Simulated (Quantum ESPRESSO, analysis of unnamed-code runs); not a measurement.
# A hop of Be in Be2C (Fm-3m), charge 0 (Quantum ESPRESSO)

Aim: the barrier of one jump in Be2C (Fm-3m) at charge 0: V_Be hop (3.1 Å). The model is a cell of 48 host atoms with 1 Be taken out; Be is the atom that moves.

Program: Quantum ESPRESSO 7.5. Level of theory: Quantum ESPRESSO plane-wave DFT, PBE, SSSP 1.3 efficiency PBE potentials; nudged elastic band between two relaxed defect structures. Results are calculated unless marked as measured.

**1. Set-up**

The cell holds 47 atoms: 31 Be and 16 C. Its edges and angles: a = 7.504 Å, b = 7.504 Å, c = 7.504 Å, α = 109.5°, β = 109.5°, γ = 109.5°. It derives from Be2C (space group Fm-3m). Nearest the centre at fractional (0.125, 0.375, 0.250): C38 at 1.08 Å, Be21 at 1.51 Å, Be18 at 1.52 Å, Be2 at 1.54 Å, C34 at 2.39 Å, C45 at 2.39 Å, C32 at 2.40 Å, C37 at 2.44 Å.

The cell's shortest repeat is 7.5 Å.

**2. Relaxation of the start point, charge 0**

A barrier is counted from a minimum, so both ends are relaxed first. Small random displacements break the symmetry of the ideal sites, so that the defect can distort if it gains by it. A width of 0.01 eV lets levels that lie close at the Fermi energy share an electron.

A first try with fixed occupations did not converge, so this run has a small smearing.

pw.in

```
&CONTROL
  calculation = 'relax'
  prefix = 'pwscf'
  outdir = './tmp'
  pseudo_dir = './pseudo'
  tprnfor = .true.
  disk_io = 'low'
  nstep = 70
  forc_conv_thr = 0.00078
  etot_conv_thr = 0.0001
/
&SYSTEM
  ibrav = 0
  nat = 47
  ntyp = 2
  ecutwfc = 55
  ecutrho = 440
  nbnd = 98
  occupations = 'smearing'
  smearing = 'fd'
  degauss = 0.00073499
  nosym = .true.
/
&ELECTRONS
  conv_thr = 5d-08
  electron_maxstep = 100
  mixing_beta = 0.5
/
&IONS
  ion_dynamics = 'bfgs'
/
ATOMIC_SPECIES
Be     9.0122 be_pbe_v1.4.uspp.F.UPF
C     12.0110 C.pbe-n-kjpaw_psl.1.0.0.UPF
CELL_PARAMETERS angstrom
  -4.3323814406    4.3323814406    4.3323814406
   4.3323814406   -4.3323814406    4.3323814406
   4.3323814406    4.3323814406   -4.3323814406
ATOMIC_POSITIONS crystal
Be     0.0010954432    0.0038358247    0.2492830305
Be    -0.0038067587    0.2507144933   -0.0015109918
Be    -0.0010028053    0.5028270856    0.7482703407
Be    -0.0010143317    0.7455928767    0.4995261657
Be     0.2501841019   -0.0019866421    0.0028805178
Be     0.2475102219    0.2497550427    0.7457775422
Be     0.2546730330    0.7511998213    0.2514316117
Be     0.4955561581   -0.0010005874    0.7494067803
Be     0.5041942923    0.2521494673    0.5000523400
Be     0.4988087763    0.4991600658    0.2454519937
Be     0.4993512572    0.7527304753    0.0034155987
Be     0.7464183764    0.0004141546    0.4971807524
Be     0.7508802369    0.2541930224    0.2499742752
Be     0.7520901530    0.5048227325    0.0016831620
Be     0.7510921053    0.7523477027    0.7476390478
Be     0.0020839732   -0.0014920957    0.7474806785
Be    -0.0039944780    0.2461203151    0.4958933049
Be    -0.0009541170    0.4966243338    0.2513688700
Be     0.0001805631    0.7535216934   -0.0011101239
Be     0.2513240956    0.0043719989    0.5002924290
Be     0.2485535956    0.2524695225    0.2479899231
Be     0.2541192686    0.5038335844    0.0012820610
Be     0.2544891164    0.7529842527    0.7539271667
Be     0.4992598767    0.0031157182    0.2529867628
Be     0.5041227349    0.2541438648    0.0018627130
Be     0.4972574287    0.4951690688    0.7480496468
Be     0.4959900602    0.7480105701    0.4957060015
Be     0.7463212059   -0.0041406612   -0.0041076877
Be     0.7478957170    0.2482187952    0.7522486876
Be     0.7515371271    0.5000708066    0.5042743480
Be     0.7543241799    0.7511314660    0.2534227616
C      0.0031052702    0.0047433343    0.0019052190
C      0.0029480208    0.2512603705    0.7545885306
C      0.0010973801    0.4987510559    0.4964411899
C      0.0021867339    0.7473404902    0.2493167692
C      0.2548338587    0.0030523983    0.7524120932
C      0.2524439133    0.2522385939    0.5048899245
C      0.2504173446    0.4961864891    0.2476485890
C      0.2515473748    0.7535186558    0.0044616646
C      0.4975981680   -0.0043534493    0.4995657367
C      0.4964418827    0.2481621997    0.2509472947
C      0.5045655365    0.5010913613    0.0027942228
C      0.4985935846    0.7520064123    0.7530527915
C      0.7531411019   -0.0002343673    0.2484174586
C      0.7541010366    0.2508462160    0.0035150488
C      0.7458186119    0.4979481782    0.7458423583
C      0.7524078102    0.7478388442    0.5015150008
K_POINTS gamma
```

Started as:

```sh
OMP_NUM_THREADS=1 mpirun -n 8 pw.x -in pw.in > pw.out
```

Log:

```text
[shortened: banners, details of potentials and solvers, and blank lines are left out]
     file C.pbe-n-kjpaw_psl.1.0.0.UPF: wavefunction(s)  2S 2P renormalized
     gamma-point specific algorithms are used
     bravais-lattice index     =            0
     lattice parameter (alat)  =      14.1803  a.u.
     unit-cell volume          =    2195.0108 (a.u.)^3
     number of atoms/cell      =           47
     number of atomic types    =            2
     number of electrons       =       188.00
     number of Kohn-Sham states=           98
     kinetic-energy cutoff     =      55.0000  Ry
     charge density cutoff     =     440.0000  Ry
     scf convergence threshold =      5.0E-08
     mixing beta               =       0.5000
     number of iterations used =            8  plain     mixing
     energy convergence thresh.=      1.0E-04
     force convergence thresh. =      7.8E-04
     Exchange-correlation= SLA  PW   PBX  PBC
                           (   1   4   3   4   0   0   0)
     nstep                     =           70
     crystal axes: (cart. coord. in units of alat)
               a(1) = (  -0.577350   0.577350   0.577350 )
               a(2) = (   0.577350  -0.577350   0.577350 )
               a(3) = (   0.577350   0.577350  -0.577350 )
     PseudoPot. # 1 for Be read from file:
     be_pbe_v1.4.uspp.F.UPF
     Pseudo is Ultrasoft, Zval =  4.0
[...]
PseudoPot. # 2 for C  read from file:
     C.pbe-n-kjpaw_psl.1.0.0.UPF
     Pseudo is Projector augmented-wave + core cor, Zval =  4.0
     Shape of augmentation charge: PSQ
     atomic species   valence    mass     pseudopotential
     Be                4.00     9.01220     Be( 1.00)
     C                 4.00    12.01100     C ( 1.00)
     No symmetry found
     site n.     atom                  positions (alat units)
         1        Be     tau(   1) = (   0.1455058   0.1423415  -0.1410766  )
         2        Be     tau(   2) = (   0.1460755  -0.1478203   0.1434246  )
         3        Be     tau(   3) = (   0.7229004   0.1411278  -0.1422857  )
         4        Be     tau(   4) = (   0.7194554  -0.1426523   0.1414811  )
         5        Be     tau(   5) = (  -0.1439278   0.1472539   0.1416338  )
         6        Be     tau(   6) = (   0.4318709   0.4292788  -0.1434786  )
         7        Be     tau(   7) = (   0.4318340  -0.1415058   0.4355769  )
         8        Be     tau(   8) = (   0.1459830   0.7193574  -0.1471384  )
[...]
number of k points=     1  Fermi-Dirac smearing, width (Ry)=  0.0007
                       cart. coord. in units 2pi/alat
        k(    1) = (   0.0000000   0.0000000   0.0000000), wk =   2.0000000
     Dense  grid:   171094 G-vectors     FFT dimensions: (  96,  96,  96)
     Smooth grid:    60660 G-vectors     FFT dimensions: (  72,  72,  72)
     Check: negative core charge=   -0.000001
     starting charge     187.9945, renormalised to     188.0000
     Checking if some PAW data can be deallocated...
     Self-consistent Calculation
     iteration #  1     ecut=    55.00 Ry     beta= 0.50
     total energy              =   -1170.07313226 Ry
     estimated scf accuracy    <       3.98557381 Ry
     iteration #  2     ecut=    55.00 Ry     beta= 0.50
     total energy              =   -1171.01292172 Ry
     estimated scf accuracy    <       0.30743411 Ry
     iteration #  3     ecut=    55.00 Ry     beta= 0.50
     total energy              =   -1171.05100718 Ry
     estimated scf accuracy    <       0.18980213 Ry
[...]
[... 97 further cycles ...]
[...]
estimated scf accuracy    <       0.00000018 Ry
     iteration #  4     ecut=    55.00 Ry     beta= 0.50
     total energy              =   -1171.18698300 Ry
     estimated scf accuracy    <       0.00000003 Ry
     iteration #  5     ecut=    55.00 Ry     beta= 0.50
     total energy              =   -1171.18698300 Ry
     estimated scf accuracy    <          4.0E-09 Ry
     iteration #  6     ecut=    55.00 Ry     beta= 0.50
     End of self-consistent calculation
          k = 0.0000 0.0000 0.0000 (  7482 PWs)   bands (ev):
   -89.8778 -89.8773 -89.8771 -89.8768 -89.8763 -89.8762 -89.7552 -89.7546
   -89.7542 -89.6668 -89.6640 -89.6618 -89.6527 -89.6516 -89.6513 -89.6483
   -89.6473 -89.6456 -89.6327 -89.6316 -89.6291 -89.6077 -89.6077 -89.6074
   -89.6066 -89.6065 -89.6064 -89.4054 -89.3198 -89.3192 -89.3179  -5.1699
    -2.8609  -2.8421  -2.8420  -2.8104  -2.8102  -2.8100  -2.7871  -2.7866
    -2.6528  -2.6461  -2.6448  -2.0576  -1.5374  -1.5367  -1.5312   3.0162
     3.0163   3.1068   3.2311   3.2314   3.2714   3.2717   3.2867   3.2949
     3.2957   3.2977   3.3914   3.5827   3.6040   3.6053   4.9077   4.9327
[...]
the Fermi energy is     9.8618 ev
!    total energy              =   -1171.18698300 Ry
     estimated scf accuracy    <          5.0E-10 Ry
     smearing contrib. (-TS)   =      -0.00000221 Ry
     internal energy E=F+TS    =   -1171.18698080 Ry
     The total energy is F=E-TS. E is the sum of the following terms:
     one-electron contribution =    -427.81258871 Ry
     hartree contribution      =     167.01287096 Ry
     xc contribution           =    -234.03230248 Ry
     ewald contribution        =    -577.80089440 Ry
     one-center paw contrib.   =     -98.55406617 Ry
     convergence has been achieved in   6 iterations
     Forces acting on atoms (cartesian axes, Ry/au):
     atom    1 type  1   force =    -0.00002879   -0.00006759   -0.00014042
     atom    2 type  1   force =    -0.00009552   -0.00001398    0.00000377
     atom    3 type  1   force =    -0.00004022   -0.00006758   -0.00002026
     atom    4 type  1   force =     0.00013494   -0.00007364    0.00017126
     atom    5 type  1   force =    -0.00091638   -0.00004320    0.00003787
     atom    6 type  1   force =    -0.00018120   -0.00020228    0.00026294
     atom    7 type  1   force =    -0.00006548    0.00000368    0.00025998
     atom    8 type  1   force =     0.00001061    0.00006892    0.00013674
[...]
Total force =     0.002212     Total SCF correction =     0.000039
     Energy error            =      1.4E-05 Ry
     Gradient error          =      9.2E-04 Ry/Bohr
     number of scf cycles    =  13
     number of bfgs steps    =  12
     energy             old  =   -1171.1869691977 Ry
     energy             new  =   -1171.1869830031 Ry
     CASE: energy            _new < energy            _old
     new trust radius        =       0.0022744010 bohr
     new conv_thr            =       0.0000000005 Ry
ATOMIC_POSITIONS (crystal)
Be               0.0052901161        0.0063972667        0.2550407288
Be               0.0050520289        0.2589369342        0.0022273115
Be              -0.0021393107        0.5042750489        0.7455532954
Be              -0.0021669996        0.7487915302        0.5001990686
Be               0.2504390451        0.0042510801        0.0007758648
Be               0.2504262773        0.2515040744        0.7454215317
Be               0.2503800355        0.7488284070        0.2475498433
Be               0.5029856382        0.0014408449        0.7528098466
[...]
Check: negative core charge=   -0.000001
     Self-consistent Calculation
     iteration #  1     ecut=    55.00 Ry     beta= 0.50
     total energy              =   -1171.18698841 Ry
     estimated scf accuracy    <       0.00000390 Ry
     iteration #  2     ecut=    55.00 Ry     beta= 0.50
     total energy              =   -1171.18698926 Ry
     estimated scf accuracy    <       0.00000044 Ry
     iteration #  3     ecut=    55.00 Ry     beta= 0.50
     total energy              =   -1171.18698933 Ry
     estimated scf accuracy    <       0.00000005 Ry
     iteration #  4     ecut=    55.00 Ry     beta= 0.50
     total energy              =   -1171.18698934 Ry
     estimated scf accuracy    <          7.0E-09 Ry
     iteration #  5     ecut=    55.00 Ry     beta= 0.50
     total energy              =   -1171.18698934 Ry
     estimated scf accuracy    <          1.1E-09 Ry
     iteration #  6     ecut=    55.00 Ry     beta= 0.50
     End of self-consistent calculation
          k = 0.0000 0.0000 0.0000 (  7482 PWs)   bands (ev):
   -89.8789 -89.8784 -89.8782 -89.8779 -89.8776 -89.8773 -89.7552 -89.7551
   -89.7547 -89.6647 -89.6622 -89.6610 -89.6527 -89.6517 -89.6515 -89.6480
   -89.6476 -89.6456 -89.6311 -89.6299 -89.6283 -89.6079 -89.6077 -89.6076
   -89.6067 -89.6066 -89.6065 -89.4052 -89.3202 -89.3198 -89.3194  -5.1700
    -2.8616  -2.8419  -2.8417  -2.8108  -2.8104  -2.8097  -2.7873  -2.7871
    -2.6527  -2.6455  -2.6450  -2.0566  -1.5368  -1.5366  -1.5312   3.0158
     3.0160   3.1061   3.2317   3.2317   3.2720   3.2721   3.2869   3.2948
     3.2952   3.2971   3.3923   3.5820   3.6040   3.6050   4.9082   4.9326
[...]
the Fermi energy is     9.8620 ev
!    total energy              =   -1171.18698934 Ry
     estimated scf accuracy    <          2.4E-10 Ry
     smearing contrib. (-TS)   =      -0.00000228 Ry
     internal energy E=F+TS    =   -1171.18698706 Ry
     The total energy is F=E-TS. E is the sum of the following terms:
     one-electron contribution =    -427.80188709 Ry
     hartree contribution      =     167.00738114 Ry
     xc contribution           =    -234.03197176 Ry
     ewald contribution        =    -577.80645118 Ry
     one-center paw contrib.   =     -98.55405818 Ry
     convergence has been achieved in   6 iterations
     Forces acting on atoms (cartesian axes, Ry/au):
     atom    1 type  1   force =     0.00003269   -0.00001860   -0.00002928
     atom    2 type  1   force =     0.00000869    0.00004507    0.00010822
     atom    3 type  1   force =    -0.00006328   -0.00017611   -0.00000316
     atom    4 type  1   force =     0.00010784   -0.00008835    0.00007980
     atom    5 type  1   force =    -0.00060009    0.00000286    0.00001223
     atom    6 type  1   force =    -0.00016249   -0.00020796    0.00018400
     atom    7 type  1   force =    -0.00010503    0.00002717    0.00015758
     atom    8 type  1   force =     0.00001052    0.00010964    0.00007370
[...]
Total force =     0.001541     Total SCF correction =     0.000036
     Energy error            =      6.3E-06 Ry
     Gradient error          =      6.0E-04 Ry/Bohr
     bfgs converged in  14 scf cycles and  13 bfgs steps
     (criteria: energy <  1.0E-04 Ry, force <  7.8E-04 Ry/Bohr)
     End of BFGS Geometry Optimization
     Final energy             =   -1171.1869893390 Ry
Begin final coordinates
ATOMIC_POSITIONS (crystal)
Be               0.0052901161        0.0063972667        0.2550407288
Be               0.0050520289        0.2589369342        0.0022273115
Be              -0.0021393107        0.5042750489        0.7455532954
Be              -0.0021669996        0.7487915302        0.5001990686
Be               0.2504390451        0.0042510801        0.0007758648
Be               0.2504262773        0.2515040744        0.7454215317
Be               0.2503800355        0.7488284070        0.2475498433
Be               0.5029856382        0.0014408449        0.7528098466
[...]
End final coordinates
   JOB DONE.
```

The job ended after 99 s (8 MPI ranks of Arm Neoverse V1, shared host; peak memory 1.1 GiB).

Relaxation path:

```
step  energy less that of the first step (eV)
   0                                   0.0000
   1                                  -0.7383
   2                                  -1.2176
   3                                  -1.3959
   4                                  -1.4687
   5                                  -1.5333
   6                                  -1.5546
   7                                  -1.5615
   8                                  -1.5661
   9                                  -1.5682
  10                                  -1.5688
  11                                  -1.5694
  12                                  -1.5695
  13                                  -1.5696
```

The atoms that moved most (Å):

```
atom      dx      dy      dz  length
Be23  -0.206  -0.009  -0.026   0.208
Be27  -0.003   0.042  -0.188   0.193
Be18  -0.008   0.182   0.014   0.183
Be17   0.006   0.031   0.134   0.137
 C34   0.088  -0.055  -0.069   0.125
Be21   0.109   0.038  -0.022   0.117
Be26   0.007  -0.115   0.015   0.117
 C37  -0.078   0.038  -0.055   0.103
```

Neighbours of Be2 at the end:

```
atom  distance (Å)
 C38         1.806
 C45         1.875
 C33         1.882
 C32         1.908
Be22         2.124
Be18         2.138
Be29         2.146
Be21         2.188
Be16         2.207
Be28         2.210
```

Read from the output:

| Property | Result |
| --- | --- |
| highest filled level | 9.760 eV |
| lowest empty level | 9.958 eV |
| r.m.s. move of the farther half of the atoms | 0.03354 Å |
| largest move from the ideal geometry of this structure, a common shift of the far atoms taken out | 0.2017 Å |

The relaxation gained 1.570 eV and ended with a largest force component of 0.015 eV/Å.

(Continued in part 2 of 3.)

[Logs are printed without paths, hosts, clocks, repeated set-up lines and the standing remarks that a program may print on its own settings, such as how far it seeks lower states.]

[Hosts, paths, dates, database ids (printed as entryN), source tags and the programs' standing remarks are cut or masked in the printed files.]
